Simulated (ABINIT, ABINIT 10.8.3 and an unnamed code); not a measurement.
**PNO (P3_2): Bethe-Salpeter spectra with ABINIT**

Wanted: excitons and ε₂ of PNO (P3_2), with cost.

Program: ABINIT 10.8.3 and the unnamed code. Level of theory: LDA and many-body steps on it, plane waves. Results are calculated unless marked as measured.

This is a report of a sequence of runs, with most program output left out.

### 1. Starting point

It takes space group P3_2 (No. 145, trigonal). Conventional cell: a = 4.784 Å, b = 4.784 Å, c = 5.281 Å, α = 90.00°, β = 90.00°, γ = 120.00°. P has 2 N at 1.57 Å and 2 O at 1.60 to 1.62 Å nearest. Nearest to N lie 2 P at 1.57 Å. Nearest to O lie 2 P at 1.60 to 1.62 Å. Farther neighbours and most contacts between anions are not listed.

Coordinates:

```cif
data_structure
_symmetry_space_group_name_H-M 'P 1'
_symmetry_Int_Tables_number 1
_cell_length_a 4.7836
_cell_length_b 4.7836
_cell_length_c 5.2812
_cell_angle_alpha 90.000
_cell_angle_beta 90.000
_cell_angle_gamma 120.000
_cell_volume 104.66
loop_
_atom_site_label
_atom_site_type_symbol
_atom_site_fract_x
_atom_site_fract_y
_atom_site_fract_z
_atom_site_occupancy
P1 P 0.98591 0.46192 0.32818 1
P2 P 0.53808 0.52399 0.99484 1
P3 P 0.47601 0.01409 0.66151 1
N4 N 0.38833 0.26058 0.78215 1
N5 N 0.87225 0.61167 0.11549 1
N6 N 0.73942 0.12775 0.44882 1
O7 O 0.14648 0.72029 0.55634 1
O8 O 0.27971 0.42619 0.22300 1
O9 O 0.57381 0.85352 0.88967 1
```

The cell and positions are those that the Materials Project relaxed with its own functionals (PBE, PBE+U or r2SCAN), kept fixed.

### 2. Empty states on the mesh, 3×3×2 mesh, 81 bands

This step: ABINIT 10.8.3; DFT, LDA, plane waves, norm-conserving pseudopotentials.

The sums over transitions need many empty states on a uniform mesh; this step solves for them.

Input file run.abi:

```
acell 3*1.0 Angstrom
rprim 
  4.783611555019 -0.000000000004 0.000000000000
  -2.391805777506 4.142729128486 0.000000000000
  0.000000000000 0.000000000000 5.281207000000
ntypat 3
znucl 15 7 8
natom 9
typat 1 1 1 2 2 2 3 3 3
xred 
  0.985906000000 0.461916000000 0.328176000000
  0.538084000000 0.523990000000 0.994842666667
  0.476010000000 0.014094000000 0.661509333333
  0.388331000000 0.260582000000 0.782152000000
  0.872251000000 0.611669000000 0.115485333333
  0.739418000000 0.127749000000 0.448818666667
  0.146478000000 0.720287000000 0.556338000000
  0.279713000000 0.426191000000 0.223004666667
  0.573809000000 0.853522000000 0.889671333333
pp_dirpath "pseudos"
pseudos "P.upf, N.upf, O.upf"
ecut 36
ngkpt 3 3 2
nshiftk 1
shiftk 0 0 0
kptopt 1
chksymbreak 0
iscf -2
irdden 1
istwfk *1
nband 81
nbdbuf 6
tolwfr 1e-09
nstep 60
prtvol 0
indata_prefix "in"
outdata_prefix "out"
tmpdata_prefix "tmp"
```

Run with:

```
$ OMP_NUM_THREADS=1 mpirun -n 4 abinit run.abi > log
```

Hardware: 4 MPI ranks of Arm Neoverse V1, shared host.

This step gave:

```
gap                                                           : 5.226 eV
k of the valence top                                          : 0.3333, 0.3333, 0
k of the conduction bottom                                    : 0, 0, 0
least direct gap                                              : 5.422 eV
k points computed                                             : 6
lowest point of the top converged band, above the valence top : 29.75 eV
```

On this mesh the gap is 5.226 eV.

The density comes from a self-consistent run that is not shown.

### 3. Screening, 3×3×2 mesh, 75 bands, screening to 98 eV

The RPA dielectric matrix is built and inverted for each q.

This step: RPA screening on LDA, plane waves, norm-conserving pseudopotentials.

Edit run.abi of step 2 so:

```diff
@@ -27,10 +27,11 @@
 chksymbreak 0
-iscf -2
-irdden 1
 istwfk *1
-nband 81
-nbdbuf 6
-tolwfr 1e-09
-nstep 60
-prtvol 0
+occopt 1
+irdwfk 1
+optdriver 3
+nband 75
+ecuteps 3.6
+inclvkb 2
+awtr 1
+symchi 1
 indata_prefix "in"
```

This step gave:

```
ε∞ with local fields, on this mesh, along the program's q direction : 3.322
the same without local fields                                       : 3.632
plasma frequency                                                    : 25.15 eV
plane waves in the screening matrix                                 : 225
```

Local fields lower ε∞ by 9 %. On a Γ-centred mesh this coarse the value itself is usually too large, while a short band sum pulls it down.

### 4. Self-energy, 3×3×2 mesh, 75 bands, screening to 98 eV

The self-energy is evaluated for the states that the input lists, and the levels follow from it, in one-shot runs by the linearised quasiparticle equation.

This step: G0W0 on LDA, plane waves, norm-conserving pseudopotentials.

Edit run.abi of step 3 so:

```diff
@@ -30,8 +30,19 @@
 irdwfk 1
-optdriver 3
+optdriver 4
 nband 75
+gwcalctyp 0
+ecutsigx 36
+symsigma 1
+nkptgw 3
+kptgw 
+  0.3333333333 0.3333333333 0.0000000000
+  0.0000000000 0.0000000000 0.0000000000
+  0.3333333333 0.0000000000 0.0000000000
+bdgw 
+  23 26
+  23 27
+  23 26
 ecuteps 3.6
-inclvkb 2
-awtr 1
-symchi 1
+irdscr 1
+ppmodel 1
 indata_prefix "in"
```

This step gave:

```yaml
g0w0_gap_on_the_points_computed: 7.47 eV
starting_gap_on_the_mesh: 5.226 eV
k_of_the_valence_top: 0.3333, 0.3333, 0
k_of_the_conduction_bottom: 0, 0, 0
least_direct_g0w0_gap_on_the_computed_points: 7.778 eV
```

The gap on the mesh goes from 5.23 eV to 7.47 eV, a correction of +2.24 eV.

The gap opens by 2.244 eV; the next steps shift the empty bands rigidly by 2.244 eV. The least direct G0W0 gap is 7.778 eV, so this shift leaves the direct transitions −0.11 eV off.

### 5. Triplet (no exchange term)

Optical absorption needs the electron-hole interaction, solved here in a basis of vertical transitions on the mesh.

This step: Bethe-Salpeter equation on LDA with a scissors shift, plane waves, norm-conserving pseudopotentials.

Edit run.abi of step 4 so:

```diff
@@ -30,19 +30,17 @@
 irdwfk 1
-optdriver 4
-nband 75
-gwcalctyp 0
-ecutsigx 36
-symsigma 1
-nkptgw 3
-kptgw 
-  0.3333333333 0.3333333333 0.0000000000
-  0.0000000000 0.0000000000 0.0000000000
-  0.3333333333 0.0000000000 0.0000000000
-bdgw 
-  23 26
-  23 27
-  23 26
+optdriver 99
+bs_calctype 1
+mbpt_sciss 2.244 eV
+bs_loband 18
+nband 30
+bs_exchange_term 0
+bs_coulomb_term 11
+bs_coupling 0
+bs_algorithm 1
+bs_freq_mesh 0 12 0.1 eV
+zcut 0.15 eV
 ecuteps 3.6
+ecutwfn 18
+inclvkb 2
 irdscr 1
-ppmodel 1
 indata_prefix "in"
```

Lines within 3 meV are set at the lowest of them, and the highest group, which the list may cut short, is left out. Exciton lines, with heights relative to the strongest:

```tsv
position (eV)	oscillator strength, relative
6.315	62
6.340	10
6.348	7.2
6.413	100
6.503	21
6.515	19
6.806	10
6.812	6.1
6.817	2.8
6.829	16
6.872	96
6.894	91
6.927	9.2
6.953	8.1
6.965	12
```

The ε₂ has structure finer than the step of the table below, so its rows give means over 0.5 eV, whole bins alone (the curve runs from 0 to 11.9 eV). Peaks (eV: height): BSE 6.40: 4.56, 6.90: 6.17; no electron-hole interaction 10.10: 4.30; Kohn-Sham, no shift 7.90: 4.40.

Mean over the three Cartesian directions of q; broadening 0.15 eV; transition window only. Limits: finite bands, cutoff and mesh; coarse k mesh; exciton not shown settled in the k mesh. Table of ε₂ by photon energy; means over each step:

```tsv
photon energy (eV)	BSE	no electron-hole interaction	Kohn-Sham, no shift
0.5	0.00302	0.00145	0.00335
1.0	0.00621	0.00297	0.00691
1.5	0.00979	0.00461	0.0110
2.0	0.0140	0.00640	0.0158
2.5	0.0193	0.00844	0.0220
3.0	0.0264	0.0109	0.0306
3.5	0.0362	0.0138	0.0433
4.0	0.0513	0.0176	0.0645
4.5	0.0767	0.0225	0.107
5.0	0.127	0.0293	0.251
5.5	0.262	0.0393	1.07
6.0	1.16	0.0552	2.34
6.5	3.83	0.0842	2.91
7.0	4.55	0.155	3.24
7.5	3.30	0.545	3.33
8.0	3.03	1.81	4.10
8.5	2.48	2.60	3.35
9.0	2.30	3.15	2.06
9.5	1.95	3.26	1.80
10.0	1.28	3.81	1.17
10.5	0.965	3.89	0.886
11.0	0.840	2.64	0.386
11.5	0.564	1.84	0.129
```

The lowest triplet lies at 6.315 eV; without spin-orbit coupling triplets are dark, so no spectrum is read.

### 6. Beyond Tamm-Dancoff

Edit run.abi of step 5 so:

```diff
@@ -35,5 +35,5 @@
 nband 30
-bs_exchange_term 0
+bs_exchange_term 1
 bs_coulomb_term 11
-bs_coupling 0
+bs_coupling 1
 bs_algorithm 1
```

This step gave:

```
direct gap of the transition levels              : 7.666 eV
transitions in the window                        : 756
lowest state                                     : 6.41 eV
binding of the lowest state below the direct gap : 1.256 eV
Coulomb term of one mesh cell                    : 0.9968 eV
```

The binding is 1.3 times the screened Coulomb term of one mesh cell (1.00 eV), so it is not shown settled.

The lowest state lies at 6.410 eV, 1.256 eV under the direct gap.

The ε₂ has structure finer than the step of the table below, so its rows give means over 0.5 eV, whole bins alone (the curve runs from 0 to 11.9 eV). Peaks (eV: height): BSE 6.70: 2.72, 7.80: 3.17, 8.80: 3.36; no electron-hole interaction 10.10: 4.30; Kohn-Sham, no shift 7.90: 4.40.

Mean over the three Cartesian directions of q; broadening 0.15 eV; transition window only. Limits: finite bands, cutoff and mesh; coarse k mesh; exciton not shown settled in the k mesh. ε₂ against photon energy; means over each step:

```tsv
photon energy (eV)	BSE	no electron-hole interaction	Kohn-Sham, no shift
0.5	0.00221	0.00145	0.00335
1.0	0.00456	0.00297	0.00691
1.5	0.00714	0.00461	0.0110
2.0	0.0101	0.00640	0.0158
2.5	0.0137	0.00844	0.0220
3.0	0.0183	0.0109	0.0306
3.5	0.0244	0.0138	0.0433
4.0	0.0332	0.0176	0.0645
4.5	0.0467	0.0225	0.107
5.0	0.0703	0.0293	0.251
5.5	0.120	0.0393	1.07
6.0	0.291	0.0552	2.34
6.5	1.65	0.0842	2.91
7.0	2.60	0.155	3.24
7.5	2.97	0.545	3.33
8.0	2.97	1.81	4.10
8.5	2.73	2.60	3.35
9.0	3.10	3.15	2.06
9.5	2.78	3.26	1.80
10.0	1.96	3.81	1.17
10.5	1.34	3.89	0.886
11.0	1.27	2.64	0.386
11.5	0.896	1.84	0.129
```

### 7. Dielectric constant by perturbation theory

This step: unnamed code; DFT, LDA, linear response to an electric field, plane waves, PAW.

ε∞ sets how strongly the crystal screens. Perturbation theory gives it with local fields and without a sum over empty bands.

Input file input.yaml:

```yaml
crystal:
  lattice:
    - [4.783611555, 0.0, 0.0]
    - [-2.3918057775, 4.1427291285, 0.0]
    - [0.0, 0.0, 5.281207]
  atoms:
    - { symbol: P, position: [0.985906, 0.461916, 0.328176] }
    - { symbol: P, position: [0.538084, 0.52399, 0.9948426667] }
    - { symbol: P, position: [0.47601, 0.014094, 0.6615093333] }
    - { symbol: "N", position: [0.388331, 0.260582, 0.782152] }
    - { symbol: "N", position: [0.872251, 0.611669, 0.1154853333] }
    - { symbol: "N", position: [0.739418, 0.127749, 0.4488186667] }
    - { symbol: O, position: [0.146478, 0.720287, 0.556338] }
    - { symbol: O, position: [0.279713, 0.426191, 0.2230046667] }
    - { symbol: O, position: [0.573809, 0.853522, 0.8896713333] }
kpoints:
  mp_grid: { grid: [6, 6, 4] }
hamiltonian:
  xc: lda
scf:
  occupations: { method: fixed }
dielectric: {}
```

Run with:

```
$ dft run input.yaml --threads 4 --pin off --max-ram 5529MiB --backend cpu --events-out ev --progress --plain --runs-dir out
```

Run time: 70 s. Hardware: 4 threads; peak memory 1.2 GiB; 4.5 min of CPU time.

The field response gives a mean ε∞ of 3.46, which the model screening below takes as its input.

### 8. Model screening

This step: ABINIT 10.8.3; Bethe-Salpeter equation on LDA with a scissors shift, plane waves, norm-conserving pseudopotentials.

Edit run.abi of step 6 so:

```diff
@@ -33,9 +33,9 @@
 mbpt_sciss 2.244 eV
-bs_loband 18
-nband 30
+bs_loband 13
+nband 34
 bs_exchange_term 1
-bs_coulomb_term 11
-bs_coupling 1
-bs_algorithm 1
-bs_freq_mesh 0 12 0.1 eV
+bs_coulomb_term 21
+bs_coupling 0
+bs_algorithm 2
+bs_freq_mesh 0 14 0.1 eV
 zcut 0.15 eV
@@ -44,3 +44,6 @@
 inclvkb 2
-irdscr 1
+mdf_epsinf 3.46
+irdden 1
+bs_haydock_niter 300
+bs_haydock_tol -0.02 0
 indata_prefix "in"
```

Run with:

```
$ OMP_NUM_THREADS=1 mpirun -n 4 abinit run.abi > log
```

This step gave:

```yaml
direct_gap_of_the_transition_levels: 7.666 eV
transitions_in_the_window: 2160
coulomb_term_of_one_mesh_cell: 0.9575 eV
```

Mean over the three Cartesian directions of q; broadening 0.15 eV; transition window only. Limits: finite bands, cutoff and mesh; coarse k mesh; exciton not shown settled in the k mesh. Table of ε₂ by photon energy; read off at these points:

```tsv
photon energy (eV)	BSE	no electron-hole interaction	Kohn-Sham, no shift
0.00	0	0	0
0.50	0.00293	0.00183	0.00407
1.00	0.00607	0.00377	0.00837
1.50	0.00943	0.0058	0.0131
2.00	0.0133	0.00803	0.0188
2.50	0.0179	0.0106	0.026
3.00	0.0236	0.0135	0.0355
3.50	0.031	0.0170	0.0494
4.00	0.0413	0.0215	0.0716
4.50	0.0564	0.0271	0.114
5.00	0.0810	0.0348	0.235
5.50	0.128	0.0457	1.04
6.00	0.248	0.0626	2.26
6.50	0.999	0.0924	3.00
7.00	2.72	0.159	3.47
7.20	3.84	0.218	3.18
7.50	3.68	0.478	3.40
7.80	3.97	1.20	4.09
8.00	3.70	1.79	4.31
8.20	3.49	2.35	4.57
8.50	3.49	2.74	4.06
8.80	4.71	3.26	3.73
9.00	4.31	3.12	3.09
9.50	4.06	3.17	3.54
10.00	2.73	3.82	3.38
10.50	2.57	4.59	2.98
10.90	3.46	3.85	2.47
11.00	3.35	3.81	2.31
11.50	2.48	2.92	1.89
12.00	1.92	3.32	1.58
12.50	1.54	3.11	1.58
13.00	1.38	2.77	1.15
13.50	1.22	2.16	0.814
```

### 9. Empty states on the mesh, 3×3×2 mesh, 45 bands

This step: DFT, LDA, plane waves, norm-conserving pseudopotentials.

Edit run.abi of step 8 so:

```diff
@@ -24,26 +24,13 @@
 nshiftk 1
-shiftk 0 0 0
-kptopt 1
+shiftk 0.11 0.21 0.31
+kptopt 3
 chksymbreak 0
+iscf -2
+irdden 1
 istwfk *1
-occopt 1
-irdwfk 1
-optdriver 99
-bs_calctype 1
-mbpt_sciss 2.244 eV
-bs_loband 13
-nband 34
-bs_exchange_term 1
-bs_coulomb_term 21
-bs_coupling 0
-bs_algorithm 2
-bs_freq_mesh 0 14 0.1 eV
-zcut 0.15 eV
-ecuteps 3.6
-ecutwfn 18
-inclvkb 2
-mdf_epsinf 3.46
-irdden 1
-bs_haydock_niter 300
-bs_haydock_tol -0.02 0
+nband 45
+nbdbuf 4
+tolwfr 1e-09
+nstep 60
+prtvol 0
 indata_prefix "in"
```

Numbers from this step:

```
gap                                                           : 5.215 eV
k of the valence top                                          : 0.0367, 0.4033, 0.155
k of the conduction bottom                                    : 0.0367, -0.2633, 0.155
least direct gap                                              : 5.360 eV
k points computed                                             : 18
lowest point of the top converged band, above the valence top : 13.33 eV
```

On this mesh the gap is 5.215 eV.

### 10. Shifted k mesh (3×3×2)

This step: Bethe-Salpeter equation on LDA with a scissors shift, plane waves, norm-conserving pseudopotentials.

Edit run.abi of step 9 so:

```diff
@@ -27,10 +27,23 @@
 chksymbreak 0
-iscf -2
+istwfk *1
+occopt 1
+irdwfk 1
+optdriver 99
+bs_calctype 1
+mbpt_sciss 2.244 eV
+bs_loband 13
+nband 34
+bs_exchange_term 1
+bs_coulomb_term 21
+bs_coupling 0
+bs_algorithm 2
+bs_freq_mesh 0 14 0.1 eV
+zcut 0.15 eV
+ecuteps 3
+ecutwfn 18
+inclvkb 2
+mdf_epsinf 3.46
 irdden 1
-istwfk *1
-nband 45
-nbdbuf 4
-tolwfr 1e-09
-nstep 60
-prtvol 0
+bs_haydock_niter 300
+bs_haydock_tol -0.02 0
 indata_prefix "in"
```

This step gave:

```
direct gap of the transition levels : 7.604 eV
transitions in the window           : 2160
Coulomb term of one mesh cell       : 0.9575 eV
```

### 11. Empty states on the mesh, 3×3×4 mesh, 45 bands

This step: DFT, LDA, plane waves, norm-conserving pseudopotentials.

Edit run.abi of step 10 so:

```diff
@@ -22,3 +22,3 @@
 ecut 36
-ngkpt 3 3 2
+ngkpt 3 3 4
 nshiftk 1
@@ -27,23 +27,10 @@
 chksymbreak 0
+iscf -2
+irdden 1
 istwfk *1
-occopt 1
-irdwfk 1
-optdriver 99
-bs_calctype 1
-mbpt_sciss 2.244 eV
-bs_loband 13
-nband 34
-bs_exchange_term 1
-bs_coulomb_term 21
-bs_coupling 0
-bs_algorithm 2
-bs_freq_mesh 0 14 0.1 eV
-zcut 0.15 eV
-ecuteps 3
-ecutwfn 18
-inclvkb 2
-mdf_epsinf 3.46
-irdden 1
-bs_haydock_niter 300
-bs_haydock_tol -0.02 0
+nband 45
+nbdbuf 4
+tolwfr 1e-09
+nstep 60
+prtvol 0
 indata_prefix "in"
```

This step gave:

```yaml
gap: 5.209 eV
k_of_the_valence_top: 0.0367, 0.4033, 0.0775
k_of_the_conduction_bottom: 0.0367, -0.2633, 0.0775
least_direct_gap: 5.391 eV
k_points_computed: 36
lowest_point_of_the_top_converged_band_above_the_valence_top: 13.20 eV
```

On this mesh the gap is 5.209 eV.

### 12. Denser, shifted k mesh (3×3×4)

This step: Bethe-Salpeter equation on LDA with a scissors shift, plane waves, norm-conserving pseudopotentials.

Edit run.abi of step 11 so:

```diff
@@ -27,10 +27,23 @@
 chksymbreak 0
-iscf -2
+istwfk *1
+occopt 1
+irdwfk 1
+optdriver 99
+bs_calctype 1
+mbpt_sciss 2.244 eV
+bs_loband 13
+nband 35
+bs_exchange_term 1
+bs_coulomb_term 21
+bs_coupling 0
+bs_algorithm 2
+bs_freq_mesh 0 14 0.1 eV
+zcut 0.15 eV
+ecuteps 3
+ecutwfn 18
+inclvkb 2
+mdf_epsinf 3.46
 irdden 1
-istwfk *1
-nband 45
-nbdbuf 4
-tolwfr 1e-09
-nstep 60
-prtvol 0
+bs_haydock_niter 300
+bs_haydock_tol -0.02 0
 indata_prefix "in"
```

Numbers from this step:

* direct gap of the transition levels: 7.635 eV
* transitions in the window: 4752
* Coulomb term of one mesh cell: 0.7600 eV

### 13. Window without empty bands

Edit run.abi of step 12 so:

```diff
@@ -22,6 +22,6 @@
 ecut 36
-ngkpt 3 3 4
+ngkpt 3 3 2
 nshiftk 1
-shiftk 0.11 0.21 0.31
-kptopt 3
+shiftk 0 0 0
+kptopt 1
 chksymbreak 0
@@ -33,17 +33,14 @@
 mbpt_sciss 2.244 eV
-bs_loband 13
-nband 35
+bs_loband 20
+nband 24
 bs_exchange_term 1
-bs_coulomb_term 21
+bs_coulomb_term 11
 bs_coupling 0
-bs_algorithm 2
-bs_freq_mesh 0 14 0.1 eV
+bs_algorithm 1
+bs_freq_mesh 0 11 0.1 eV
 zcut 0.15 eV
-ecuteps 3
+ecuteps 3.6
 ecutwfn 18
 inclvkb 2
-mdf_epsinf 3.46
-irdden 1
-bs_haydock_niter 300
-bs_haydock_tol -0.02 0
+irdscr 1
 indata_prefix "in"
```

The run stopped with an error.

The program's words: BSp%nbnds cannot be smaller than homo while BSp%nbnds = 24 and Dtset%nelect =    48.00

The fault put into this input: window without empty bands.

### 14. The runs together

```tsv
run	mesh	transitions	broadening (eV)	direct gap (eV)	lowest state (eV)	binding (eV)	mesh cell's term (eV)	tallest peak (eV)	height
triplet (no exchange term)	3×3×2	756	0.15	7.666	6.315	1.351	0.997	-	-
beyond Tamm-Dancoff	3×3×2	756	0.15	7.666	6.410	1.256	0.997	8.80	3.36
model screening	3×3×2	2160	0.15	7.666	-	-	0.958	8.80	4.71
shifted k mesh (3×3×2)	3×3×2	2160	0.15	7.604	-	-	0.958	8.60	4.64
denser, shifted k mesh (3×3×4)	3×3×4	4752	0.15	7.635	-	-	0.760	8.70	4.57
```

### 15. Summary of results

```
triplet (no exchange term)     : lowest state 6.315 eV (not settled in the k mesh)
beyond Tamm-Dancoff            : lowest state 6.410 eV (not settled in the k mesh)
model screening                : tallest peak 8.8 eV
shifted k mesh (3×3×2)         : tallest peak 8.6 eV
denser, shifted k mesh (3×3×4) : tallest peak 8.7 eV
```

What this shows: On the 3×3×2 mesh the lowest exciton lies at 6.315 eV, 1.351 eV below the direct gap; one cell of the mesh carries a screened Coulomb term of 1.00 eV by a cubic estimate, rough for this lattice, so this binding is not shown settled. The rigid shift leaves the direct gap −0.11 eV from the G0W0 value, so all exciton energies with it are off by about as much; bindings are little touched. Beyond Tamm-Dancoff, against «triplet (no exchange term)»: the lowest state moves by +0.095 eV (keys changed: bs_exchange_term and bs_coupling). Shifted k mesh (3×3×2), against «model screening (3×3×2)»: the tallest peak goes from 8.80 eV to 8.60 eV (keys changed: shiftk, kptopt and ecuteps). Denser, shifted k mesh (3×3×4), against «shifted k mesh (3×3×2)»: the tallest peak goes from 8.60 eV to 8.70 eV (keys changed: ngkpt, nband and the band window). For «beyond Tamm-Dancoff» the program prints the energy to 0.01 eV alone, so further digits and smaller shifts mean nothing. A rigid shift treats all transitions alike. In the G0W0 table the openings from the upper filled bands to the empty bands at the same k run from +2.31 to +2.50 eV (median +2.35), where the shift is +2.24 eV, so peaks stand off by such differences. Lines within a few meV of each other can be one level split by numerical noise, or distinct levels. Screening is static and electronic alone, and only transitions inside the band window count. The 3×3×2 mesh is coarse for this cell, which bears on the long-range parts of exchange and screening.

[Paths, hosts, dates, memory and timing lines, banners, echoed tables and standing remarks are left out of the program output.]

[Logs are printed without paths, hosts, clocks, repeated set-up lines and the standing remarks that a program may print on its own settings, such as how far it seeks lower states.]

[Runs of the session that timed out or met a known fault of the program may be left out.]

[Hosts, paths, dates, database ids (printed as entryN), source tags and the programs' standing remarks are cut or masked in the printed files.]

[G0W0 gaps are taken among the corrected bands and points alone; a level outside them can change the order at an edge.]

[Where the unnamed code stands beside ABINIT at settings called matched, ABINIT's density can come from a denser mesh and the files from another edition; pairs whose starting gaps differed by over 0.03 eV were left out, so agreement reads better than it is.]
